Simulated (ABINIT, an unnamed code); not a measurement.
# BP (F-43m): elastic constants by linear response, part 2 of 3

Wanted: the second derivatives of the energy of BP (F-43m) by strain, field and displacement.

ABINIT 10.8.3; DFT LDA, scalar-relativistic, plane waves, PseudoDojo norm-conserving pseudopotentials.

So far. Step 5 (Linear response at Γ): The acoustic modes at Γ come out as far as 0.2 cm⁻¹ from zero, where they should vanish, a small numerical error; the Born charges miss their sum rule by 1.3e-4 e, which is good. The relaxed cell has a = 4.487 Å (conventional setting).

## Step 6: Modes with the sum rule

anaddb reads the merged derivatives, imposes the acoustic sum rule and charge neutrality, and adds the LO-TO term along chosen directions. Relaxed-ion constants follow from the clamped ones, the internal strain and the force constants.

anaddb.abi reads:

```
ddb_filepath "gamma_DDB"
output_file "anaddb.abo"
outdata_prefix "anaddb"
asr 1
chneut 1
enunit 2
eivec 1
nph1l 1
qph1l 0.0 0.0 0.0 1.0
dieflag 3
nph2l 3
qph2l 
    1.0 0.0 0.0 0.0
    0.0 0.0 1.0 0.0
    1.0 1.0 1.0 0.0
elaflag 3
instrflag 1
piezoflag 3
```

mrgddb.in reads:

```
gamma_DDB
merged
2
dfpt_gammao_DS2_DDB
gso_DDB
```

Command:

```sh
$ mrgddb < mrgddb.in > mrgddb.log
$ OMP_NUM_THREADS=1 anaddb anaddb.abi > anaddb.log
```

anaddb.abo, the main output file:

```text
[banners, grids, parts of the stress and lines that vanish by symmetry left out]
-outvars_anaddb: echo values of input variables ----------------------

 Flags :
[...]
Dielectric Tensor and Effective Charges
[...]
Effective charge tensors after
[...]
Phonon wavevector (reduced coordinates) :  0.00000  0.00000  0.00000
 Phonon energies in Hartree :
[...]
Phonon energies in meV     :
-  0.000000E+00  0.000000E+00  0.000000E+00  1.017984E+02  1.017984E+02
-  1.017984E+02
 Phonon frequencies in cm-1    :
-  0.000000E+00  0.000000E+00  0.000000E+00  8.210591E+02  8.210591E+02
-  8.210591E+02
 Phonon frequencies in Thz     :
-  0.000000E+00  0.000000E+00  0.000000E+00  2.461473E+01  2.461473E+01
-  2.461473E+01
 Phonon energies in Kelvin  :
-  0.000000E+00  0.000000E+00  0.000000E+00  1.181321E+03  1.181321E+03
-  1.181321E+03
[...]
-  1  0.00000000E+00  6.51449675E-07 -3.62335573E-03
-     0.00000000E+00  0.00000000E+00  0.00000000E+00
-  2  0.00000000E+00  6.51449679E-07 -3.62335575E-03
-     0.00000000E+00  0.00000000E+00  0.00000000E+00
[...]
-  1  0.00000000E+00 -3.62335573E-03 -6.51449676E-07
-     0.00000000E+00  0.00000000E+00  0.00000000E+00
-  2  0.00000000E+00 -3.62335575E-03 -6.51449679E-07
-     0.00000000E+00  0.00000000E+00  0.00000000E+00
[...]
-  1  3.62335578E-03  0.00000000E+00  0.00000000E+00
-     0.00000000E+00  0.00000000E+00  0.00000000E+00
-  2  3.62335580E-03  0.00000000E+00  0.00000000E+00
-     0.00000000E+00  0.00000000E+00  0.00000000E+00
[...]
-  1  0.00000000E+00  0.00000000E+00  6.13302914E-03
-     0.00000000E+00  0.00000000E+00  0.00000000E+00
-  2  0.00000000E+00  0.00000000E+00 -2.14065626E-03
-     0.00000000E+00  0.00000000E+00  0.00000000E+00
[...]
-  1  0.00000000E+00 -6.13302914E-03  0.00000000E+00
-     0.00000000E+00  0.00000000E+00  0.00000000E+00
-  2  0.00000000E+00  2.14065626E-03  0.00000000E+00
-     0.00000000E+00  0.00000000E+00  0.00000000E+00
[...]
-  1  6.13302914E-03  0.00000000E+00  0.00000000E+00
-     0.00000000E+00  0.00000000E+00  0.00000000E+00
-  2 -2.14065626E-03  0.00000000E+00  0.00000000E+00
-     0.00000000E+00  0.00000000E+00  0.00000000E+00
[...]
-     1         -0.000000     0.000000    -0.000000     0.000000
-     2          0.000000    -0.000000    -0.000000     0.000000
-     3          0.000000     0.000000     0.000000     0.000000
-     4         -0.000000    -0.000000    -0.819209     0.819209
-     5         -0.000013     0.819209    -0.000000     0.819209
-     6         -0.819209    -0.000013     0.000000     0.819209
[...]
-   1     Real    0.0000E+00  0.0000E+00  0.0000E+00  0.0000E+00  0.0000E+00  0.0000E+00  0.0000E+00
[...]
-   2     Real    0.0000E+00  0.0000E+00  0.0000E+00  0.0000E+00  0.0000E+00  0.0000E+00  0.0000E+00
[...]
-   3     Real    0.0000E+00  0.0000E+00  0.0000E+00  0.0000E+00  0.0000E+00  0.0000E+00  0.0000E+00
[...]
-   4     Real    0.0000E+00  0.0000E+00  2.8318E-05  0.0000E+00  0.0000E+00  0.0000E+00  2.8318E-05
[...]
-   5     Real    0.0000E+00  2.8318E-05  0.0000E+00 -4.4812E-10  0.0000E+00  0.0000E+00  2.8318E-05
[...]
-   6     Real    2.8318E-05  0.0000E+00  0.0000E+00  4.4812E-10  0.0000E+00  0.0000E+00  2.8318E-05
[...]
Phonon at Gamma, with non-analyticity in the
[...]
Phonon energies in Hartree :
[...]
Phonon energies in meV     :
-  0.000000E+00  0.000000E+00  0.000000E+00  1.017984E+02  1.017984E+02
-  1.027236E+02
 Phonon frequencies in cm-1    :
-  0.000000E+00  0.000000E+00  0.000000E+00  8.210591E+02  8.210591E+02
-  8.285216E+02
 Phonon frequencies in Thz     :
-  0.000000E+00  0.000000E+00  0.000000E+00  2.461473E+01  2.461473E+01
-  2.483845E+01
 Phonon energies in Kelvin  :
-  0.000000E+00  0.000000E+00  0.000000E+00  1.181321E+03  1.181321E+03
-  1.192058E+03
[...]
-  1  0.00000000E+00  6.48578868E-07 -3.62335573E-03
-     0.00000000E+00  0.00000000E+00  0.00000000E+00
-  2  0.00000000E+00  6.48578871E-07 -3.62335575E-03
-     0.00000000E+00  0.00000000E+00  0.00000000E+00
[...]
Phonon at Gamma, with non-analyticity in the
[...]
Phonon energies in Hartree :
[...]
Phonon energies in meV     :
-  0.000000E+00  0.000000E+00  0.000000E+00  1.017984E+02  1.017984E+02
-  1.027236E+02
 Phonon frequencies in cm-1    :
-  0.000000E+00  0.000000E+00  0.000000E+00  8.210591E+02  8.210591E+02
-  8.285216E+02
 Phonon frequencies in Thz     :
-  0.000000E+00  0.000000E+00  0.000000E+00  2.461473E+01  2.461473E+01
-  2.483845E+01
 Phonon energies in Kelvin  :
-  0.000000E+00  0.000000E+00  0.000000E+00  1.181321E+03  1.181321E+03
-  1.192058E+03
[...]
Phonon at Gamma, with non-analyticity in the
[...]
Phonon energies in Hartree :
[...]
Phonon energies in meV     :
-  0.000000E+00  0.000000E+00  0.000000E+00  1.017984E+02  1.017984E+02
-  1.027236E+02
 Phonon frequencies in cm-1    :
-  0.000000E+00  0.000000E+00  0.000000E+00  8.210591E+02  8.210591E+02
-  8.285216E+02
 Phonon frequencies in Thz     :
-  0.000000E+00  0.000000E+00  0.000000E+00  2.461473E+01  2.461473E+01
-  2.483845E+01
 Phonon energies in Kelvin  :
-  0.000000E+00  0.000000E+00  0.000000E+00  1.181321E+03  1.181321E+03
-  1.192058E+03
[...]
-  1  0.00000000E+00 -3.62335562E-03  1.09645821E-06
-     0.00000000E+00  0.00000000E+00  0.00000000E+00
-  2  0.00000000E+00 -3.62335564E-03  1.09645833E-06
-     0.00000000E+00  0.00000000E+00  0.00000000E+00
[...]
-  1  3.62335579E-03  0.00000000E+00  0.00000000E+00
-     0.00000000E+00  0.00000000E+00  0.00000000E+00
-  2  3.62335581E-03  0.00000000E+00  0.00000000E+00
-     0.00000000E+00  0.00000000E+00  0.00000000E+00
[...]
-  1  1.15149602E-03  3.64474555E-03 -4.79624157E-03
-     0.00000000E+00  0.00000000E+00  0.00000000E+00
-  2 -4.01915123E-04 -1.27215234E-03  1.67406747E-03
-     0.00000000E+00  0.00000000E+00  0.00000000E+00
[...]
-  1  4.87340619E-03 -3.43392790E-03 -1.43947829E-03
-     0.00000000E+00  0.00000000E+00  0.00000000E+00
-  2 -1.70100080E-03  1.19856911E-03  5.02431694E-04
-     0.00000000E+00  0.00000000E+00  0.00000000E+00
[...]
Direction                     Dielectric constant
[...]
Elastic Tensor (clamped ion) (unit:10^2GP):
[...]
Elastic Tensor (relaxed ion) (unit:10^2GP):
[...]
Calculation of the tensor related to piezoelectric effetc
[...]
Proper piezoelectric constants (clamped ion) (unit:c/m^2)
[...]
Proper piezoelectric constants (relaxed ion) (unit:c/m^2)
[...]
0.00000000     -0.11058038     -0.00000000
     -0.00000000      0.00000000     -0.11058038
-
```

Read from the output:

```
mean static dielectric constant      : 9.302
highest mode moved by the LO-TO term : 828.5 cm⁻¹
```

No LO-TO term; unit eigenvectors of the mass-weighted matrix, from anaddb's displacements. The modes at Γ (shares of kinetic energy by element, %):

| mode | frequency (cm⁻¹) | symmetry | B % | P % |
| --- | --- | --- | --- | --- |
| 1 | 0.0 | acoustic | 26 | 74 |
| 2 | 0.0 | acoustic | 26 | 74 |
| 3 | 0.0 | acoustic | 26 | 74 |
| 4 | 821.1 | T2 | 74 | 26 |
| 5 | 821.1 | T2 | 74 | 26 |
| 6 | 821.1 | T2 | 74 | 26 |

Displacements in mode 5 (821.1 cm⁻¹), the largest set to 1:
```
B1   0.00 -1.00  0.00
P2   0.00  0.35  0.00
```

Trace of the oscillator strength, degenerate modes summed. Infrared lines, with heights relative to the strongest:

| position (cm⁻¹) | lines merged | IR intensity, relative |
| --- | --- | --- |
| 821 | 3 | 100 |

Static dielectric tensor (ions relaxed, fixed cell):

```
9.30 0.00 0.00
0.00 9.30 0.00
0.00 0.00 9.30
```

C, clamped ions (GPa):

```
358.5  82.8  82.8   0.0   0.0   0.0
 82.8 358.5  82.8   0.0   0.0   0.0
 82.8  82.8 358.5   0.0   0.0   0.0
  0.0   0.0   0.0 219.2   0.0   0.0
  0.0   0.0   0.0   0.0 219.2   0.0
  0.0   0.0   0.0   0.0   0.0 219.2
```

C, relaxed ions (GPa):

```
358.5  82.8  82.8   0.0   0.0   0.0
 82.8 358.5  82.8   0.0   0.0   0.0
 82.8  82.8 358.5   0.0   0.0   0.0
  0.0   0.0   0.0 195.5   0.0   0.0
  0.0   0.0   0.0   0.0 195.5   0.0
  0.0   0.0   0.0   0.0   0.0 195.5
```

Piezoelectric e, clamped ions (C/m²). Tensor:

| field along | xx | yy | zz | yz | xz | xy |
| --- | --- | --- | --- | --- | --- | --- |
| x | 0 | 0 | 0 | 0.0764 | 0 | 0 |
| y | 0 | 0 | 0 | 0 | 0.0764 | 0 |
| z | 0 | 0 | 0 | 0 | 0 | 0.0764 |

Piezoelectric e, relaxed ions (C/m²). Tensor:

| field along | xx | yy | zz | yz | xz | xy |
| --- | --- | --- | --- | --- | --- | --- |
| x | 0 | 0 | 0 | -0.1106 | 0 | 0 |
| y | 0 | 0 | 0 | 0 | -0.1106 | 0 |
| z | 0 | 0 | 0 | 0 | 0 | -0.1106 |

The rule moves no optical mode by more than 0.1 cm⁻¹.

## Step 7: Sum rules set otherwise (asr 0)

Without the rule the raw error of the acoustic modes shows.

anaddb.abi, as its differences from that of step 6:

```diff
@@ -3,4 +3,4 @@
 outdata_prefix "anaddb"
-asr 1
-chneut 1
+asr 0
+chneut 0
 enunit 2
```

mrgddb.in is that of step 6.

anaddb.abo, the main output file:

```text
[banners, grids, parts of the stress and lines that vanish by symmetry left out]
-outvars_anaddb: echo values of input variables ----------------------

 Flags :
[...]
Dielectric Tensor and Effective Charges
[...]
Effective charge tensors after
[...]
Phonon wavevector (reduced coordinates) :  0.00000  0.00000  0.00000
 Phonon energies in Hartree :
[...]
Phonon energies in meV     :
-  2.372863E-02  2.372866E-02  2.372875E-02  1.017984E+02  1.017984E+02
-  1.017984E+02
 Phonon frequencies in cm-1    :
-  1.913843E-01  1.913846E-01  1.913853E-01  8.210592E+02  8.210592E+02
-  8.210592E+02
 Phonon frequencies in Thz     :
-  5.737558E-03  5.737565E-03  5.737586E-03  2.461473E+01  2.461473E+01
-  2.461473E+01
 Phonon energies in Kelvin  :
-  2.753594E-01  2.753597E-01  2.753607E-01  1.181321E+03  1.181321E+03
-  1.181321E+03
[...]
-  1  4.29222347E-07  2.06035157E-06  3.62335529E-03
-     0.00000000E+00  0.00000000E+00  0.00000000E+00
-  2  4.29222331E-07  2.06035149E-06  3.62335516E-03
-     0.00000000E+00  0.00000000E+00  0.00000000E+00
[...]
-  1  3.25190337E-07 -3.62335530E-03  2.06031305E-06
-     0.00000000E+00  0.00000000E+00  0.00000000E+00
-  2  3.25190326E-07 -3.62335517E-03  2.06031298E-06
-     0.00000000E+00  0.00000000E+00  0.00000000E+00
[...]
-  1  3.62335586E-03  3.24946218E-07 -4.29407189E-07
-     0.00000000E+00  0.00000000E+00  0.00000000E+00
-  2  3.62335573E-03  3.24946206E-07 -4.29407173E-07
-     0.00000000E+00  0.00000000E+00  0.00000000E+00
[...]
-  1  0.00000000E+00  0.00000000E+00  6.13302907E-03
-     0.00000000E+00  0.00000000E+00  0.00000000E+00
-  2  0.00000000E+00  0.00000000E+00 -2.14065633E-03
-     0.00000000E+00  0.00000000E+00  0.00000000E+00
[...]
-  1  8.87050938E-07  6.13302901E-03  0.00000000E+00
-     0.00000000E+00  0.00000000E+00  0.00000000E+00
-  2 -3.09613925E-07 -2.14065631E-03  0.00000000E+00
-     0.00000000E+00  0.00000000E+00  0.00000000E+00
[...]
-  1  6.13302901E-03 -8.87050938E-07  0.00000000E+00
-     0.00000000E+00  0.00000000E+00  0.00000000E+00
-  2 -2.14065631E-03  3.09613925E-07  0.00000000E+00
-     0.00000000E+00  0.00000000E+00  0.00000000E+00
[...]
-     1          0.000000     0.000000     0.000093     0.000093
-     2          0.000000    -0.000093     0.000000     0.000093
-     3          0.000093     0.000000    -0.000000     0.000093
-     4          0.000000     0.000000    -0.819168     0.819168
-     5         -0.000118    -0.819168    -0.000000     0.819168
-     6         -0.819168     0.000118    -0.000000     0.819168
[...]
-   1     Real    0.0000E+00  0.0000E+00  2.2600E-13  0.0000E+00  0.0000E+00  0.0000E+00  2.2600E-13
[...]
-   2     Real    0.0000E+00  2.2600E-13  0.0000E+00  0.0000E+00  0.0000E+00  0.0000E+00  2.2600E-13
[...]
-   3     Real    2.2600E-13  0.0000E+00  0.0000E+00  0.0000E+00  0.0000E+00  0.0000E+00  2.2600E-13
[...]
-   4     Real    0.0000E+00  0.0000E+00  2.8315E-05  0.0000E+00  0.0000E+00  0.0000E+00  2.8315E-05
[...]
-   5     Real    5.9234E-13  2.8315E-05  0.0000E+00  4.0954E-09  0.0000E+00  0.0000E+00  2.8315E-05
[...]
-   6     Real    2.8315E-05  5.9234E-13  0.0000E+00 -4.0954E-09  0.0000E+00  0.0000E+00  2.8315E-05
[...]
Phonon at Gamma, with non-analyticity in the
[...]
Phonon energies in Hartree :
[...]
Phonon energies in meV     :
-  2.372863E-02  2.372866E-02  2.375998E-02  1.017984E+02  1.017984E+02
-  1.027235E+02
 Phonon frequencies in cm-1    :
-  1.913843E-01  1.913846E-01  1.916372E-01  8.210592E+02  8.210592E+02
-  8.285209E+02
 Phonon frequencies in Thz     :
-  5.737558E-03  5.737565E-03  5.745137E-03  2.461473E+01  2.461473E+01
-  2.483843E+01
 Phonon energies in Kelvin  :
-  2.753594E-01  2.753597E-01  2.757231E-01  1.181321E+03  1.181321E+03
-  1.192057E+03
[...]
-  1  0.00000000E+00  2.05879324E-06  3.62335532E-03
-     0.00000000E+00  0.00000000E+00  0.00000000E+00
-  2  0.00000000E+00  2.05879317E-06  3.62335518E-03
-     0.00000000E+00  0.00000000E+00  0.00000000E+00
[...]
Phonon at Gamma, with non-analyticity in the
[...]
Phonon energies in Hartree :
[...]
Phonon energies in meV     :
-  2.372866E-02  2.372875E-02  2.375987E-02  1.017984E+02  1.017984E+02
-  1.027235E+02
 Phonon frequencies in cm-1    :
-  1.913846E-01  1.913853E-01  1.916362E-01  8.210592E+02  8.210592E+02
-  8.285209E+02
 Phonon frequencies in Thz     :
-  5.737565E-03  5.737586E-03  5.745110E-03  2.461473E+01  2.461473E+01
-  2.483843E+01
 Phonon energies in Kelvin  :
-  2.753597E-01  2.753607E-01  2.757218E-01  1.181321E+03  1.181321E+03
-  1.192057E+03
[...]
Phonon at Gamma, with non-analyticity in the
[...]
Phonon energies in Hartree :
[...]
Phonon energies in meV     :
-  2.372865E-02  2.372872E-02  2.375991E-02  1.017984E+02  1.017984E+02
-  1.027235E+02
 Phonon frequencies in cm-1    :
-  1.913845E-01  1.913850E-01  1.916366E-01  8.210592E+02  8.210592E+02
-  8.285209E+02
 Phonon frequencies in Thz     :
-  5.737562E-03  5.737578E-03  5.745121E-03  2.461473E+01  2.461473E+01
-  2.483843E+01
 Phonon energies in Kelvin  :
-  2.753595E-01  2.753603E-01  2.757223E-01  1.181321E+03  1.181321E+03
-  1.192057E+03
[...]
-  1  2.93347877E-03 -1.78273926E-03 -1.15984958E-03
-     0.00000000E+00  0.00000000E+00  0.00000000E+00
-  2  2.93347867E-03 -1.78273918E-03 -1.15984952E-03
-     0.00000000E+00  0.00000000E+00  0.00000000E+00
[...]
-  1  2.09641046E-03  2.09067386E-03  2.08876164E-03
-     0.00000000E+00  0.00000000E+00  0.00000000E+00
-  2  2.09640273E-03  2.09066613E-03  2.08875391E-03
-     0.00000000E+00  0.00000000E+00  0.00000000E+00
[...]
-  1  1.15105219E-03  3.64505822E-03 -4.79611041E-03
-     0.00000000E+00  0.00000000E+00  0.00000000E+00
-  2 -4.01760226E-04 -1.27226153E-03  1.67402176E-03
-     0.00000000E+00  0.00000000E+00  0.00000000E+00
[...]
-  1  4.87351098E-03 -3.43359592E-03 -1.43991506E-03
-     0.00000000E+00  0.00000000E+00  0.00000000E+00
-  2 -1.70103745E-03  1.19845329E-03  5.02584162E-04
-     0.00000000E+00  0.00000000E+00  0.00000000E+00
[...]
Direction                     Dielectric constant
[...]
Elastic Tensor (clamped ion) (unit:10^2GP):
[...]
Elastic Tensor (relaxed ion) (unit:10^2GP):
[...]
Calculation of the tensor related to piezoelectric effetc
[...]
Proper piezoelectric constants (clamped ion) (unit:c/m^2)
[...]
Proper piezoelectric constants (relaxed ion) (unit:c/m^2)
[...]
0.00000000     -0.11058038     -0.00000000
     -0.00000000      0.00000000     -0.11058038
-
```

Zone-centre frequencies as printed; negative means imaginary. Modes:

| mode | frequency (cm⁻¹) |
| --- | --- |
| 1 | 0.19 |
| 2 | 0.19 |
| 3 | 0.19 |
| 4 | 821.1 |
| 5 | 821.1 |
| 6 | 821.1 |

[end of part 2 of 3]

[Host names and launcher messages were left out of these logs when they were recorded.]

[Logs are printed without paths, hosts, clocks, repeated set-up lines and the standing remarks that a program may print on its own settings, such as how far it seeks lower states.]

[Hosts, paths, dates, database ids (printed as entryN), source tags and the programs' standing remarks are cut or masked in the printed files.]
